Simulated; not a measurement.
# Be_Al in AlN (F-43m), charge +1, part 2 of 2

How does the lattice of AlN (F-43m) respond to Be_Al at charge +1, and which states lie at the filling edge? The model is a cell of 54 host atoms with 1 Al taken out and 1 Be put in.

Plane-wave PAW DFT, r2SCAN; relaxation and single points of a defect supercell at fixed charge in a uniform background.

So far: The starting structure; Relaxing the atoms, r2SCAN.

## 3. Single point

Level of this step: plane-wave PAW DFT, r2SCAN; single point of a charged defect supercell on the structure relaxed with r2SCAN; PAW set soft_1.

The relaxed structure is kept and the sampling changed to a 2×2×2 shifted mesh. This run also reports how far each state near the gap is spread.

The sampling is now a 2×2×2 shifted mesh.

Input file qp1.point/input.yaml:

```yaml
crystal:
  checkpoint: "../qp1.relax.run"
  host: checkpoint
total_charge: 1
basis:
  ecutwfc: 500
  xc_grid: 2
hamiltonian:
  xc: r2scan
  pseudopotentials: { kind: paw, paw: { folder: soft_1 } }
kpoints:
  mp_grid: { grid: [2, 2, 2], shift: [0.5, 0.5, 0.5] }
scf:
  occupations: { method: fermi_dirac, width: 0.01 }
  max_iter: 80
output:
  forces: true
  eigenvalues: true
  charged_corrections:
    epsilon: 4.64
    static_epsilon: 8.51
    defect_position: [0.333333, 0.666667, 0.666667]
  eigenstates: { localisation: true }
  populations: true
  band_densities: [{ bands: [v1, v1] }, { bands: [c1, c1] }]
  write_density: true
  write_potential: true
  volumetric_format: npy
  elf: true
checkpoint:
  read: "../qp1.relax.run"
  write: "../qp1.point.run"
  compress: false
  write_wavefunctions: false
  write_every: 100000
```

Run with:

```bash
$ dft run input.yaml --threads 4 --pin off --max-ram 7536MiB --backend cpu --events-out ev --progress --plain --runs-dir out
```

Numbers of over 12 decimals in the logs are rounded to 6 here.

Output:

```text
[...]
crystal.checkpoint: the structure is that of <dir>, a `relax` run, at its step 9: its result, under r2scan at a charge of 1 e; 54 atoms read, 0 with a starting moment; crystal.structure_sha256 for this input is
[...]
Crystal: 54 atoms, lattice volume = 563.102 Å³
Basis set: ecut = 500 eV, 14331 PW (Γ), exchange–correlation on 144×144×144 points (8 copies of the dense FFT grid, shifted against one another)
Bands: 161, of which v1, the nominal top of the filled ones, is band 107 counted from 1 (106 counted from 0)
Symmetry: 1 space group operations
[...]
k-points: 4 of 8 (time reversal used)
[...]
Stability of the state it starts from, as read at its close in the unpolarized treatment: not read negative (Ritz values of 1 − χ₀K, real part plus size of imaginary part, from 1.2 to 2.1, by its mixing steps under no symmetry)
[...]
SCF iter  11: F=-24623.583160 eV  HF=-24623.583160 eV  |F-HF|=1.22e-8  |Δ(HF+E_count)|=   5.93e-9  Δρ=1.64e-6  dr2=2.02e-8  dr2_τ=1.50e-9  ethr=4.67e-11  ⟨swp⟩=21.2  Hψ=5531  notcnv=0
SCF 1 converged in 11 iterations: F = -24623.583160 eV  dr2 = 2.02e-8
[...]
SCF converged after 11 iterations
Free energy (F): -24623.583160 eV
[...]
Internal energy: -24623.575987 eV  (E = F + TS)
E sigma→0 (E₀):  -24623.579574 eV
Entropy (-TS):   -0.007173 eV (-0.133 meV/atom)
Fermi energy:    6.456899 eV
[...]
--- Forces (eV/Å), atoms counted from 1 ---
  atom   1  Al     0.06040251     0.03398171     0.08240920
  atom   2  N     -0.05370237    -0.08169596    -0.09921215
  [... 10 atoms left out ...]
  atom  13  Al    -0.13741571     0.06937235    -0.07037951
  [... 4 atoms left out ...]
  atom  18  N     -0.02189621    -0.14624265     0.09979841
  [... 4 atoms left out ...]
  atom  23  Al     0.04761940     0.08198768     0.04818990
  [... 6 atoms left out ...]
  atom  30  N      0.10989935    -0.08274275     0.11044645
  atom  31  Al    -0.03444426     0.21516729     0.01127435
  [... 2 atoms left out ...]
  atom  34  N      0.09335698    -0.15099260    -0.02283639
  atom  35  Be    -0.02316995     0.12071813    -0.03278834
  atom  36  N      0.03158288    -0.13609155     0.02598745
  [... 14 atoms left out ...]
  atom  51  Al    -0.07151499     0.06779865    -0.13441587
  [... 1 atom left out ...]
  atom  53  Al     0.00812258     0.21535134    -0.03400593
  [... 1 atom left out ...]
  max |Σ_I F_I| component: 1.47e-3 eV/Å
--- Charged-cell corrections in eV (Makov–Payne, q = +1.000 e, ε = 4.640 of the electrons, 8.510 with the ions) ---
[...]
E_corr1          = +0.542727  (monopole, q²α_M/2εL)
  F Makov-Payne    = n/a  (the rows are of the electrons' constant alone; dft place-levels tells what screens the charge)
[...]
--- Band table (eV) ---
[...]
[... further k-points left out ...]
--- Löwdin populations: 54 sites ---
  site symbol       q [e]
     0     Al      1.8764
     1      N      6.0340
  [... 10 atoms left out ...]
    12     Al      1.8893
  [... 4 atoms left out ...]
    17      N      6.1201
  [... 4 atoms left out ...]
    22     Al      1.9094
  [... 6 atoms left out ...]
    29      N      5.8271
    30     Al      1.8888
  [... 2 atoms left out ...]
    33      N      6.1207
    34     Be      0.4264
    35      N      6.1385
  [... 14 atoms left out ...]
    50     Al      1.8893
  [... 1 atom left out ...]
    52     Al      1.8888
  [... 1 atom left out ...]
  spilling = 0.008524 (of n_electrons = 214.000000)
--- Band densities, each state counted as filled ---
  window                                       electrons  max residual (eV)  cut levels
  bands: [v1, v1]                               2.000000             1.1e-8           0
  bands: [c1, c1]                               2.000000             8.5e-5           0
```

Elapsed: 53 s, on 4 threads of Arm Neoverse V1, shared host; peak memory 2.5 GiB; 3.4 min of CPU time.

Under r2SCAN at a 2×2×2 shifted mesh the largest force component on this structure is 0.22 eV/Å, so it isn't at rest in these settings.

States next to the filling edge at the first k-point, on the run's own zero (eigenstates.tsv). The participation number counts the atoms that a state is spread over, of 54; bands count from 0.

| spin | band | energy (eV) | occupation | participation | largest share on | share |
| --- | --- | --- | --- | --- | --- | --- |
| both | 101 | 6.124 | 2.00 | 31.9 | N6 | 0.06 |
| both | 102 | 6.199 | 2.00 | 27.6 | N34 | 0.06 |
| both | 103 | 6.239 | 2.00 | 24.2 | N36 | 0.10 |
| both | 104 | 6.248 | 2.00 | 27.9 | N2 | 0.06 |
| both | 105 | 6.370 | 2.00 | 25.5 | N44 | 0.06 |
| both | 106 | 6.466 | 0.59 | 30.5 | N36 | 0.07 |
| both | 107 | 6.765 | 0.00 | 6.1 | N30 | 0.37 |
| both | 108 | 11.655 | 0.00 | 48.4 | Be35 | 0.04 |
| both | 109 | 11.752 | 0.00 | 49.0 | Al9 | 0.03 |
| both | 110 | 11.757 | 0.00 | 49.2 | Al9 | 0.03 |
| both | 111 | 11.903 | 0.00 | 53.3 | N38 | 0.02 |

Löwdin populations of the atoms near the centre, and their excess over far atoms of the same element, which can also hold differences between inequivalent host sites (the log counts sites from 0):

| atom | distance from the centre (Å) | electrons | excess |
| --- | --- | --- | --- |
| Be35 | 0.31 | 0.426 | - |
| N36 | 1.80 | 6.138 | 0.119 |
| N34 | 1.82 | 6.121 | 0.101 |
| N18 | 1.82 | 6.120 | 0.101 |
| N30 | 2.13 | 5.827 | -0.192 |
| Al53 | 3.06 | 1.889 | 0.013 |
| Al31 | 3.06 | 1.889 | 0.013 |
| Al23 | 3.06 | 1.909 | 0.034 |

Valence density in the ac plane at fractional y = 0.667, through the centre, with atoms of Al and Be within 0.45 Å of it. It is the smooth field of the valence electrons, not physical close to the nuclei.

Ten even steps from '0' (0.1 e/Å³) to '9' (1.4 e/Å³), each cell a mean:
```
00000000000000000000000000
00000000000000000000000000
12210000122210000122100000
24541000135421000145420000
25884100137962100148852100
14797310126985200136974200
02466321013565310013564200
00122211001222210001222100
00000000000000000000010000
00000000111000000001000000
22210000123210000122100000
24531000135531000135420000
25874100137973100147852100
14796310025985210136974200
02455310012454310013554200
00122210000122110001222100
00000000000000000000000000
01000000011000000011000000
22210000123210000122100000
24531000135531000135420000
25874100137963100147852100
14796310125995210136974200
02455310013565310013554200
00122210001222210001222100
```
Columns run along a (9.3 Å), rows up along c (9.3 Å). Atoms in or near the plane, at fractional coordinates: Al at (0.00, 0.00), Al at (0.00, 0.33), Al at (0.00, 0.67), Al at (0.33, 0.00), Al at (0.33, 0.34), Be at (0.32, 0.65), Al at (0.67, 0.00), Al at (0.66, 0.34), Al at (0.66, 0.67).

ELF in the ac plane at fractional y = 0.667, through the centre, with atoms of Al and Be within 0.45 Å of it. It is the smooth field of the valence electrons, not physical close to the nuclei.

Ten even steps from '_' (0.01) to '@' (0.84), each cell a mean:
```
____..--==++--________::==++==::________::==++==..__
::::::..........::::::::..........::----::..........
##@@@@**--____::**%%@@##==..__..--##@@@@##==..__..==
%%@@@@@@##--__::**@@@@@@%%++::..==##@@@@@@%%++....==
%%@@@@@@@@##::::++%%@@@@@@%%++..--##@@@@@@@@%%==..--
**@@@@@@@@@@**::==%%@@@@@@@@%%--..++@@@@@@@@@@##::..
..##@@@@@@@@%%::..++@@@@@@@@@@==__..++@@@@@@@@%%::__
....**%%%%%%##::____++##%%%%%%==__....++%%%%%%##::__
____..--====--..______::======::________--==++==..__
::--::::........--++++--..........::----::........::
##%%%%**--____::++%%@@%%++::____--##%%%%##==..__..==
%%@@@@@@##--..::**%%@@@@%%**::..--##@@@@@@%%==....++
%%@@@@@@@@##--::**@@@@@@@@@@**::::##@@@@@@@@%%==..==
**@@@@@@@@@@++..--%%@@@@@@@@@@--..==@@@@@@@@@@##::..
::##@@@@@@@@**____--%%@@@@@@@@==__..++@@@@@@@@%%::__
....**%%%%%%**______--##%%%%##--__..__==##%%%%##::__
____..--====--________::--====::________--==++==..__
::--::::........::----::..........------::..........
%%@@%%**--____::**%%@@%%++::__..--##@@@@##==..__..==
%%@@@@@@##--..::**@@@@@@%%**::..--##@@@@@@%%==....++
%%@@@@@@@@##--::**%%@@@@@@%%**::--##@@@@@@@@%%==..==
##@@@@@@@@@@++..--%%@@@@@@@@%%--..++@@@@@@@@@@##::..
..##@@@@@@@@**____--@@@@@@@@@@==____++@@@@@@@@%%::__
....**%%%%%%**______--##%%%%%%==__..__==%%%%%%##::__
```
Columns run along a (9.3 Å), rows up along c (9.3 Å). Atoms in or near the plane, at fractional coordinates: Al at (0.00, 0.00), Al at (0.00, 0.33), Al at (0.00, 0.67), Al at (0.33, 0.00), Al at (0.33, 0.34), Be at (0.32, 0.65), Al at (0.67, 0.00), Al at (0.66, 0.34), Al at (0.66, 0.67).

Electrostatic potential energy in the ac plane at fractional y = 0.667, through the centre, with atoms of Al and Be within 0.45 Å of it. With pseudopotentials it is smooth inside the atoms' cores, unlike the true potential.

Ten even steps from '_' (-8 eV) to '@' (16 eV), each cell a mean:
```
%%**..--****--..**@@--..++##**::::####..::**##++..--
....__--**##**--..::....==**##++::....__::++##**++..
==::--++**####**++--::--++**####**==--::==**####**++
**++++**##########**++++**##****##****++++**##******
**++....++########**::..==**++==++**++::..++**++==++
::==::__::**++====**==__..++==..__::==--__::++--____
--..======**==____::++====++--__====..--====++::..==
@@==::++####++______::**##**==..##@@++..++****--..%%
%%**..--**##**--______++####**::::####..::**##++..--
....__--**####**==::::++######++::..::__::**##**++..
==::--++**########**++**########**==::::==**####**++
**++++****##**######++++**####********++++**##****##
**++::::****====++**--__--****====++++--..++**++==++
::==::..====..__..--==....++==..__..==--..--++--__..
--::====++==..--++::::==++++--..====::--==++++::..++
@@--::++**++..==@@%%..--****==..**@@**..==****--::%%
%%++..==****==..++%%--..++****::::####..::****++..==
....__--**##**--........++**##++::....__::**##**==..
--::--++**####**++----==****####**==----==**####**++
**++++**####**####**++++**##****##****++++####****##
**++..::****++++****--..--****==++**++::..++**++==++
::==::..==++..__..--==....====..__..==--__::++--____
--..====++==__::==..::====++--__====..--====++::..==
@@==..++**++..==@@%%..--****==..##@@**..==****--..%%
```
Columns run along a (9.3 Å; values clipped at the 3rd and 97th percentile), rows up along c (9.3 Å). Atoms in or near the plane, at fractional coordinates: Al at (0.00, 0.00), Al at (0.00, 0.33), Al at (0.00, 0.67), Al at (0.33, 0.00), Al at (0.33, 0.34), Be at (0.32, 0.65), Al at (0.67, 0.00), Al at (0.66, 0.34), Al at (0.66, 0.67).

From the caveats of place-levels on the r2SCAN run of this state at a 2×2×2 shifted mesh, each cut to its opening words:

- charge +1: it parts from the run at its places by a charge that spreads by about 2.6 Å along one vector (1.3 Å or more is wide), by its potential at epsilon 4.64, taken [...]
- charge +1: its alignment with the host at atomic sites is doubtful: the mean over the far sites moves by -0.1462 eV from their farther parts to their nearer, more than [...]
- charge +1: the host's ions (past the first shell or, of a walk that freed a part, those that it held) aren't shown at rest: they stand up to 0.051 Å off their sites, 0.38 [...]

## 4. Results

```json
{"charge": "+1", "total moment": "none, the run has no spin polarisation", "energy over the lowest state of this charge, uncorrected": "0.22 eV", "energy gained in the first finished relaxation of this state as set up": "1.70 eV, from the randomly displaced start", "largest displacement from the ideal sites": "0.31 Å", "neighbours of Be35": "N 1.73, N 1.74, N 1.74, N 2.44, Al 2.81, Al 2.82, Al 2.82 Å", "move of Be35 off its site": "0.31 Å", "states at the filling edge": "filled in part"}
```

In words: At charge +1 the cell relaxes by 1.70 eV from its start (a figure that depends in part on that start) in its first finished relaxation; after the last one (r2SCAN) atoms stand up to 0.31 Å from the ideal sites. place-levels (r2SCAN) holds charge +1 at 2 μB (lowest) and 0 μB (0.19 eV over the lowest), and puts (+1/0) at -0.02 eV (with band filling) above the valence top, with a gap of 3.92 eV. Another run of this charge, with another spin or start, lies 0.22 eV lower under r2SCAN at a 2×2×2 shifted mesh, so this is not the ground state. The energy fell by 1.698 eV from the randomly displaced start; against the sites as typed, Be35 ends farthest off, by 0.31 Å, once the mean shift is taken out. Under r2SCAN at a 2×2×2 shifted mesh, some levels at the filling edge are filled in part, under a smearing of 0.01 eV. Keep in mind: r2SCAN makes the gap too small and tends to spread out bound carriers; force components of up to 0.22 eV/Å remain in a run at the final settings.

[Logs are printed without paths, hosts, clocks, repeated set-up lines and the standing remarks that a program may print on its own settings, such as how far it seeks lower states.]

[Hosts, paths, dates, database ids (printed as entryN), source tags and the programs' standing remarks are cut or masked in the printed files.]

[A defect's name tells the site on which it was built; relaxed atoms can leave that site.]

[For some hosts the program warned that the k-mesh of the response run may be too coarse for force constants and the static dielectric constant; such warnings are not shown here.]
